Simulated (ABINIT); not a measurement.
# KBr (Pm-3m): a self-consistent loop beyond G0W0, cycle by cycle, part 3 of 3

Aim: iterate the self-energy on KBr (Pm-3m) and follow the gap from cycle to cycle.

ABINIT 10.8.3; LDA and many-body steps on it, plane waves. Known limits of the many-body steps: not at the basis limit; no spin-orbit coupling; coarse k mesh.

So far. Step 9 (evGW0, cycle 5): Against the cycle before, the gap moves by +0.020 eV. Step 12 (evGW, cycle 1): Against G0W0 in ABINIT (2×2×2 mesh, 51 bands, screening to 106.1 eV, Godby-Needs plasmon pole), the gap moves by +0.902 eV.

**15. evGW, cycle 2**

This step: evGW on LDA, plane waves, norm-conserving pseudopotentials.

Input file run.abi:

```
acell 3*1.0 Angstrom
rprim 
  4.043499000000 0.000000000000 0.000000000000
  0.000000000000 4.043499000000 0.000000000000
  0.000000000000 0.000000000000 4.043499000000
ntypat 2
znucl 19 35
natom 2
typat 1 2
xred 
  0.000000000000 0.000000000000 0.000000000000
  0.500000000000 0.500000000000 0.500000000000
pp_dirpath "pseudos"
pseudos "K.upf, Br.upf"
ecut 32
ngkpt 2 2 2
nshiftk 1
shiftk 0 0 0
kptopt 1
chksymbreak 0
istwfk *1
occopt 1
irdwfk 1
optdriver 4
nband 51
gwcalctyp 10
ecutsigx 32
symsigma 1
nkptgw 4
kptgw 
  0.0000000000 0.0000000000 0.0000000000
  0.5000000000 0.0000000000 0.0000000000
  0.5000000000 0.5000000000 0.0000000000
  0.5000000000 0.5000000000 0.5000000000
bdgw 
  1 14
  1 14
  1 14
  1 14
ecuteps 3.9
irdscr 1
ppmodel 1
irdqps 1
indata_prefix "in"
outdata_prefix "out"
tmpdata_prefix "tmp"
```

On the command line:

```console
$ OMP_NUM_THREADS=1 mpirun -n 4 abinit run.abi > log
```

Numbers of over 12 decimals in the logs are rounded to 6 here.

The log of the run:

```text
.Version 10.8.3 of ABINIT. v10.8.2 released Aug 2026.

 Symmetries : space group Pm -3 m (#221); Bravais cP (primitive cubic)
[... echo of the input left out ...]
== DATASET  1 ==================================================================
-   mpi_nproc: 4, omp_nthreads: 1 (-1 if OMP is not activated)

--- !DatasetInfo
iteration_state: {dtset: 1, }
dimensions: {natom: 2, nkpt: 4, mband: 51, nsppol: 1, nspinor: 1, nspden: 1, mpw: 3900, }
cutoff_energies: {ecut:  32.0, pawecutdg:  -1.0, }
[...]
.  kptgw no:  2; Maximum DeltaE = (   1.823  -0.404) for band index:  1
.  kptgw no:  3; Maximum DeltaE = (   2.163  -0.265) for band index:  1
.  kptgw no:  4; Maximum DeltaE = (   0.168  -1.061) for band index:  1

== END DATASET(S) ==============================================================
================================================================================

 -outvars: echo values of variables after computation  --------
           etotal      0.0000000000E+00
            nband          51
             nkpt           4
          spgroup         221
 [... the other variables as echoed above ...]

 Calculation completed.
```

Run time: 9.2 s. Hardware: 4 MPI ranks of Arm Neoverse V1, shared host; peak memory 0.63 GiB; 36 s of CPU time.

This step gave:

```yaml
quasiparticle_gap_on_the_mesh: 6.736 eV
gap_of_the_density_functional_on_the_mesh: 3.473 eV
k_of_the_valence_top: 0.5, 0.5, 0
k_of_the_conduction_bottom: 0, 0, 0
least_direct_quasiparticle_gap_on_the_computed_points: 7.037 eV
```

Against the cycle before, the gap moves by +0.093 eV.

**16. Screening, 2×2×2 mesh, 51 bands, screening to 106.1 eV**

This step: RPA screening on LDA, plane waves, norm-conserving pseudopotentials.

run.abi: that of step 15 with these lines changed.

```diff
@@ -23,22 +23,13 @@
 irdwfk 1
-optdriver 4
+optdriver 3
 nband 51
+ecuteps 3.9
+inclvkb 2
+awtr 1
+symchi 1
 gwcalctyp 10
-ecutsigx 32
-symsigma 1
-nkptgw 4
-kptgw 
-  0.0000000000 0.0000000000 0.0000000000
-  0.5000000000 0.0000000000 0.0000000000
-  0.5000000000 0.5000000000 0.0000000000
-  0.5000000000 0.5000000000 0.5000000000
-bdgw 
-  1 14
-  1 14
-  1 14
-  1 14
-ecuteps 3.9
-irdscr 1
-ppmodel 1
-irdqps 1
+mbpt_sciss 3.360 eV
+nqptdm 1
+qptdm 
+  0 0 0
 indata_prefix "in"
```

The log of the run:

```text
.Version 10.8.3 of ABINIT. v10.8.2 released Aug 2026.

 Symmetries : space group Pm -3 m (#221); Bravais cP (primitive cubic)
[... echo of the input left out ...]
== DATASET  1 ==================================================================
-   mpi_nproc: 4, omp_nthreads: 1 (-1 if OMP is not activated)

--- !DatasetInfo
iteration_state: {dtset: 1, }
dimensions: {natom: 2, nkpt: 4, mband: 51, nsppol: 1, nspinor: 1, nspden: 1, mpw: 3900, }
cutoff_energies: {ecut:  32.0, pawecutdg:  -1.0, }
[...]
[... chi0 elements left out ...]
 For q-point:  0.000010 0.000020 0.000030
  dielectric constant =   2.8766
  dielectric constant without local fields =   3.2649

  Average fulfillment of the sum rule on Im[epsilon] for q-point    1 :     68.53  [%]
[... wings left out ...]
== END DATASET(S) ==============================================================
================================================================================

 -outvars: echo values of variables after computation  --------
           etotal      0.0000000000E+00
            nband          51
             nkpt           4
          spgroup         221
 [... the other variables as echoed above ...]

 Calculation completed.
```

The job ended after 3 s (4 MPI ranks; peak memory 0.26 GiB; 12 s of CPU time).

Numbers from this step:

| Quantity | Value |
| --- | --- |
| ε∞ with local fields, on this mesh, along the program's q direction | 2.877 |
| the same without local fields | 3.265 |
| plasma frequency | 18.27 eV |
| plane waves in the screening matrix | 171 |

This screening uses the functional's bands under a rigid shift, the mean opening of the cycle before.

**17. Screening, 2×2×2 mesh, 51 bands, screening to 106.1 eV**

This step: RPA screening on LDA from quasiparticle energies, plane waves, norm-conserving pseudopotentials.

run.abi: that of step 16 with these lines changed.

```diff
@@ -29,7 +29,9 @@
 symchi 1
+irdqps 1
 gwcalctyp 10
-mbpt_sciss 3.360 eV
-nqptdm 1
+nqptdm 3
 qptdm 
-  0 0 0
+  0.5000000000 0.0000000000 0.0000000000
+  0.5000000000 0.5000000000 0.0000000000
+  0.5000000000 0.5000000000 0.5000000000
 indata_prefix "in"
```

Input file mrgscr.stdin:

```
2
merged
q0_SCR
out_SCR
1
```

On the command line:

```console
$ OMP_NUM_THREADS=1 mpirun -n 4 abinit run.abi > log; mrgscr < mrgscr.stdin
```

The log of the run:

```text
.Version 10.8.3 of ABINIT. v10.8.2 released Aug 2026.

 Symmetries : space group Pm -3 m (#221); Bravais cP (primitive cubic)
[... echo of the input left out ...]
== DATASET  1 ==================================================================
-   mpi_nproc: 4, omp_nthreads: 1 (-1 if OMP is not activated)

--- !DatasetInfo
iteration_state: {dtset: 1, }
dimensions: {natom: 2, nkpt: 4, mband: 51, nsppol: 1, nspinor: 1, nspden: 1, mpw: 3900, }
cutoff_energies: {ecut:  32.0, pawecutdg:  -1.0, }
[...]
q-point number  1        q = ( 0.500000, 0.000000, 0.000000) [r.l.u.]
--------------------------------------------------------------------------------
[... chi0 elements left out ...]
  Average fulfillment of the sum rule on Im[epsilon] for q-point    2 :     82.55  [%]

--------------------------------------------------------------------------------
  q-point number  2        q = ( 0.500000, 0.500000, 0.000000) [r.l.u.]
--------------------------------------------------------------------------------
[... chi0 elements left out ...]
  Average fulfillment of the sum rule on Im[epsilon] for q-point    3 :     77.50  [%]

 [... 1 further q-points ...]
```

Elapsed: 2.8 s, on 4 MPI ranks; peak memory 0.1 GiB; 11 s of CPU time.

Numbers from this step:

- plasma frequency: 18.27 eV
- plane waves in the screening matrix: 171

This screening reads the quasiparticle levels of the cycle before.

**18. evGW, cycle 3**

This step: evGW on LDA, plane waves, norm-conserving pseudopotentials.

run.abi: that of step 17 with these lines changed.

```diff
@@ -23,12 +23,10 @@
 irdwfk 1
-optdriver 3
+optdriver 4
 nband 51
-ecuteps 3.9
-inclvkb 2
-awtr 1
-symchi 1
-irdqps 1
 gwcalctyp 10
-nqptdm 3
-qptdm 
+ecutsigx 32
+symsigma 1
+nkptgw 4
+kptgw 
+  0.0000000000 0.0000000000 0.0000000000
   0.5000000000 0.0000000000 0.0000000000
@@ -36,2 +34,11 @@
   0.5000000000 0.5000000000 0.5000000000
+bdgw 
+  1 14
+  1 14
+  1 14
+  1 14
+ecuteps 3.9
+irdscr 1
+ppmodel 1
+irdqps 1
 indata_prefix "in"
```

On the command line:

```console
$ OMP_NUM_THREADS=1 mpirun -n 4 abinit run.abi > log
```

The log of the run:

```text
.Version 10.8.3 of ABINIT. v10.8.2 released Aug 2026.

 Symmetries : space group Pm -3 m (#221); Bravais cP (primitive cubic)
[... echo of the input left out ...]
== DATASET  1 ==================================================================
-   mpi_nproc: 4, omp_nthreads: 1 (-1 if OMP is not activated)

--- !DatasetInfo
iteration_state: {dtset: 1, }
dimensions: {natom: 2, nkpt: 4, mband: 51, nsppol: 1, nspinor: 1, nspden: 1, mpw: 3900, }
cutoff_energies: {ecut:  32.0, pawecutdg:  -1.0, }
[...]
.  kptgw no:  2; Maximum DeltaE = (  -2.632  -0.025) for band index:  1
.  kptgw no:  3; Maximum DeltaE = (  -2.855   0.006) for band index:  1
.  kptgw no:  4; Maximum DeltaE = (   0.362  -1.059) for band index:  1

== END DATASET(S) ==============================================================
================================================================================

 -outvars: echo values of variables after computation  --------
           etotal      0.0000000000E+00
            nband          51
             nkpt           4
          spgroup         221
 [... the other variables as echoed above ...]

 Calculation completed.
```

The job ended after 9.7 s (4 MPI ranks; peak memory 0.69 GiB; 38 s of CPU time).

This step gave:

```yaml
quasiparticle_gap_on_the_mesh: 6.747 eV
gap_of_the_density_functional_on_the_mesh: 3.473 eV
k_of_the_valence_top: 0.5, 0.5, 0
k_of_the_conduction_bottom: 0, 0, 0
least_direct_quasiparticle_gap_on_the_computed_points: 7.047 eV
```

Against the cycle before, the gap moves by +0.011 eV.

**19. Screening, 2×2×2 mesh, 51 bands, screening to 106.1 eV**

This step: RPA screening on LDA, plane waves, norm-conserving pseudopotentials.

run.abi: that of step 18 with these lines changed.

```diff
@@ -23,22 +23,13 @@
 irdwfk 1
-optdriver 4
+optdriver 3
 nband 51
+ecuteps 3.9
+inclvkb 2
+awtr 1
+symchi 1
 gwcalctyp 10
-ecutsigx 32
-symsigma 1
-nkptgw 4
-kptgw 
-  0.0000000000 0.0000000000 0.0000000000
-  0.5000000000 0.0000000000 0.0000000000
-  0.5000000000 0.5000000000 0.0000000000
-  0.5000000000 0.5000000000 0.5000000000
-bdgw 
-  1 14
-  1 14
-  1 14
-  1 14
-ecuteps 3.9
-irdscr 1
-ppmodel 1
-irdqps 1
+mbpt_sciss 3.369 eV
+nqptdm 1
+qptdm 
+  0 0 0
 indata_prefix "in"
```

The log of the run:

```text
.Version 10.8.3 of ABINIT. v10.8.2 released Aug 2026.

 Symmetries : space group Pm -3 m (#221); Bravais cP (primitive cubic)
[... echo of the input left out ...]
== DATASET  1 ==================================================================
-   mpi_nproc: 4, omp_nthreads: 1 (-1 if OMP is not activated)

--- !DatasetInfo
iteration_state: {dtset: 1, }
dimensions: {natom: 2, nkpt: 4, mband: 51, nsppol: 1, nspinor: 1, nspden: 1, mpw: 3900, }
cutoff_energies: {ecut:  32.0, pawecutdg:  -1.0, }
[...]
[... chi0 elements left out ...]
 For q-point:  0.000010 0.000020 0.000030
  dielectric constant =   2.8751
  dielectric constant without local fields =   3.2629

  Average fulfillment of the sum rule on Im[epsilon] for q-point    1 :     68.56  [%]
[... wings left out ...]
== END DATASET(S) ==============================================================
================================================================================

 -outvars: echo values of variables after computation  --------
           etotal      0.0000000000E+00
            nband          51
             nkpt           4
          spgroup         221
 [... the other variables as echoed above ...]

 Calculation completed.
```

It took 2.9 s on 4 MPI ranks; peak memory 0.11 GiB; 11 s of CPU time.

This step gave:

- ε∞ with local fields, on this mesh, along the program's q direction: 2.875
- the same without local fields: 3.263
- plasma frequency: 18.27 eV
- plane waves in the screening matrix: 171

This screening uses the functional's bands under a rigid shift, the mean opening of the cycle before.

**20. Screening, 2×2×2 mesh, 51 bands, screening to 106.1 eV**

This step: RPA screening on LDA from quasiparticle energies, plane waves, norm-conserving pseudopotentials.

run.abi: that of step 19 with these lines changed.

```diff
@@ -29,7 +29,9 @@
 symchi 1
+irdqps 1
 gwcalctyp 10
-mbpt_sciss 3.369 eV
-nqptdm 1
+nqptdm 3
 qptdm 
-  0 0 0
+  0.5000000000 0.0000000000 0.0000000000
+  0.5000000000 0.5000000000 0.0000000000
+  0.5000000000 0.5000000000 0.5000000000
 indata_prefix "in"
```

mrgscr.stdin is that of step 17.

On the command line:

```console
$ OMP_NUM_THREADS=1 mpirun -n 4 abinit run.abi > log; mrgscr < mrgscr.stdin
```

The log of the run:

```text
.Version 10.8.3 of ABINIT. v10.8.2 released Aug 2026.

 Symmetries : space group Pm -3 m (#221); Bravais cP (primitive cubic)
[... echo of the input left out ...]
== DATASET  1 ==================================================================
-   mpi_nproc: 4, omp_nthreads: 1 (-1 if OMP is not activated)

--- !DatasetInfo
iteration_state: {dtset: 1, }
dimensions: {natom: 2, nkpt: 4, mband: 51, nsppol: 1, nspinor: 1, nspden: 1, mpw: 3900, }
cutoff_energies: {ecut:  32.0, pawecutdg:  -1.0, }
[...]
q-point number  1        q = ( 0.500000, 0.000000, 0.000000) [r.l.u.]
--------------------------------------------------------------------------------
[... chi0 elements left out ...]
  Average fulfillment of the sum rule on Im[epsilon] for q-point    2 :     82.71  [%]

--------------------------------------------------------------------------------
  q-point number  2        q = ( 0.500000, 0.500000, 0.000000) [r.l.u.]
--------------------------------------------------------------------------------
[... chi0 elements left out ...]
  Average fulfillment of the sum rule on Im[epsilon] for q-point    3 :     77.68  [%]

 [... 1 further q-points ...]
```

It took 2.8 s on 4 MPI ranks; peak memory 0.1 GiB; 11 s of CPU time.

Numbers from this step:

| Quantity | Value |
| --- | --- |
| plasma frequency | 18.27 eV |
| plane waves in the screening matrix | 171 |

This screening reads the quasiparticle levels of the cycle before.

**21. evGW, cycle 4**

This step: evGW on LDA, plane waves, norm-conserving pseudopotentials.

run.abi: that of step 20 with these lines changed.

```diff
@@ -23,12 +23,10 @@
 irdwfk 1
-optdriver 3
+optdriver 4
 nband 51
-ecuteps 3.9
-inclvkb 2
-awtr 1
-symchi 1
-irdqps 1
 gwcalctyp 10
-nqptdm 3
-qptdm 
+ecutsigx 32
+symsigma 1
+nkptgw 4
+kptgw 
+  0.0000000000 0.0000000000 0.0000000000
   0.5000000000 0.0000000000 0.0000000000
@@ -36,2 +34,11 @@
   0.5000000000 0.5000000000 0.5000000000
+bdgw 
+  1 14
+  1 14
+  1 14
+  1 14
+ecuteps 3.9
+irdscr 1
+ppmodel 1
+irdqps 1
 indata_prefix "in"
```

On the command line:

```console
$ OMP_NUM_THREADS=1 mpirun -n 4 abinit run.abi > log
```

The log of the run:

```text
.Version 10.8.3 of ABINIT. v10.8.2 released Aug 2026.

 Symmetries : space group Pm -3 m (#221); Bravais cP (primitive cubic)
[... echo of the input left out ...]
== DATASET  1 ==================================================================
-   mpi_nproc: 4, omp_nthreads: 1 (-1 if OMP is not activated)

--- !DatasetInfo
iteration_state: {dtset: 1, }
dimensions: {natom: 2, nkpt: 4, mband: 51, nsppol: 1, nspinor: 1, nspden: 1, mpw: 3900, }
cutoff_energies: {ecut:  32.0, pawecutdg:  -1.0, }
[...]
.  kptgw no:  2; Maximum DeltaE = (   0.146  -0.632) for band index:  1
.  kptgw no:  3; Maximum DeltaE = (   0.585  -0.447) for band index:  1
.  kptgw no:  4; Maximum DeltaE = (  -2.291  -0.230) for band index:  1

== END DATASET(S) ==============================================================
================================================================================

 -outvars: echo values of variables after computation  --------
           etotal      0.0000000000E+00
            nband          51
             nkpt           4
          spgroup         221
 [... the other variables as echoed above ...]

 Calculation completed.
```

Run time: 9.1 s. Hardware: 4 MPI ranks; peak memory 0.72 GiB.

This step gave:

```
quasiparticle gap on the mesh                         : 6.748 eV
gap of the density functional on the mesh             : 3.473 eV
k of the valence top                                  : 0.5, 0.5, 0
k of the conduction bottom                            : 0, 0, 0
least direct quasiparticle gap on the computed points : 7.049 eV
```

Against the cycle before, the gap moves by +0.001 eV.

**22. The runs together**

Times are wall times on 4 MPI ranks of Arm Neoverse V1, shared host, good to a factor of about two. A run's time includes the screening step that it read.

| run | mesh | bands | screening cutoff (eV) | DFT gap (eV) | gap on the mesh (eV) | direct (eV) | ε∞ used | time |
| --- | --- | --- | --- | --- | --- | --- | --- | --- |
| G0W0 | 2×2×2 | 51 | 106.1 | 3.473 | 5.741 | 6.039 | 3.76 | 7 s |
| evGW0, cycle 1 | 2×2×2 | 51 | 106.1 | 3.473 | 6.216 | 6.521 | 3.76 | 12 s |
| evGW0, cycle 2 | 2×2×2 | 51 | 106.1 | 3.473 | 6.083 | 6.385 | 3.76 | 12 s |
| evGW0, cycle 3 | 2×2×2 | 51 | 106.1 | 3.473 | 6.105 | 6.405 | 3.76 | 12 s |
| evGW0, cycle 4 | 2×2×2 | 51 | 106.1 | 3.473 | 6.082 | 6.387 | 3.76 | 12 s |
| evGW0, cycle 5 | 2×2×2 | 51 | 106.1 | 3.473 | 6.102 | 6.402 | 3.76 | 12 s |
| evGW, cycle 1 | 2×2×2 | 51 | 106.1 | 3.473 | 6.643 | 6.944 | 2.99 | 15 s |
| evGW, cycle 2 | 2×2×2 | 51 | 106.1 | 3.473 | 6.736 | 7.037 | 2.89 | 15 s |
| evGW, cycle 3 | 2×2×2 | 51 | 106.1 | 3.473 | 6.747 | 7.047 | 2.88 | 16 s |
| evGW, cycle 4 | 2×2×2 | 51 | 106.1 | 3.473 | 6.748 | 7.049 | 2.88 | 15 s |

**23. What came out**

```
G0W0           : 5.741 eV
evGW0, cycle 1 : 6.216 eV
evGW0, cycle 2 : 6.083 eV
evGW0, cycle 3 : 6.105 eV
evGW0, cycle 4 : 6.082 eV
evGW0, cycle 5 : 6.102 eV
evGW, cycle 1  : 6.643 eV
evGW, cycle 2  : 6.736 eV
evGW, cycle 3  : 6.747 eV
evGW, cycle 4  : 6.748 eV
known limits   : not at the basis limit; no spin-orbit coupling; coarse k mesh
```

What this shows: Only the bands that the input lists are updated; the others, empty or deep, keep the functional's energies or take a rigid shift. The evGW loop starts from the last levels of evGW0, so its cycles and time come on top of those. evGW0 ends at 6.10 eV, +0.36 eV from G0W0, after 5 cycles that took 46 s beside the first screening; the last moved the gap by 0.020 eV. evGW ends at 6.75 eV, +1.01 eV from G0W0, after 4 cycles that took 60 s beside the first screening; the last moved the gap by 0.001 eV. The first cycle of evGW0 takes the full correction, without the factor Z, so it overshoots the one-shot value. Bands and cutoff are finite, so the gap is not at the basis limit. The miss can reach some tenths of an eV and take either sign; the mesh is an error of its own. The 2×2×2 mesh is coarse for this cell, which bears on the long-range parts of exchange and screening. In the updated screening the q = 0 part is built from Kohn-Sham bands under a rigid shift, the other q from the quasiparticle levels. The many-body steps are scalar-relativistic: spin-orbit coupling is not in them.

[Paths, hosts, dates, memory and timing lines, banners, echoed tables and standing remarks are left out of the program output.]

[Logs are printed without paths, hosts, clocks, repeated set-up lines and the standing remarks that a program may print on its own settings, such as how far it seeks lower states.]

[Runs of the session that timed out or met a known fault of the program may be left out.]

[Hosts, paths, dates, database ids (printed as entryN), source tags and the programs' standing remarks are cut or masked in the printed files.]

[G0W0 gaps are taken among the corrected bands and points alone; a level outside them can change the order at an edge.]

[Where the unnamed code stands beside ABINIT at settings called matched, ABINIT's density can come from a denser mesh and the files from another edition; pairs whose starting gaps differed by over 0.03 eV were left out, so agreement reads better than it is.]
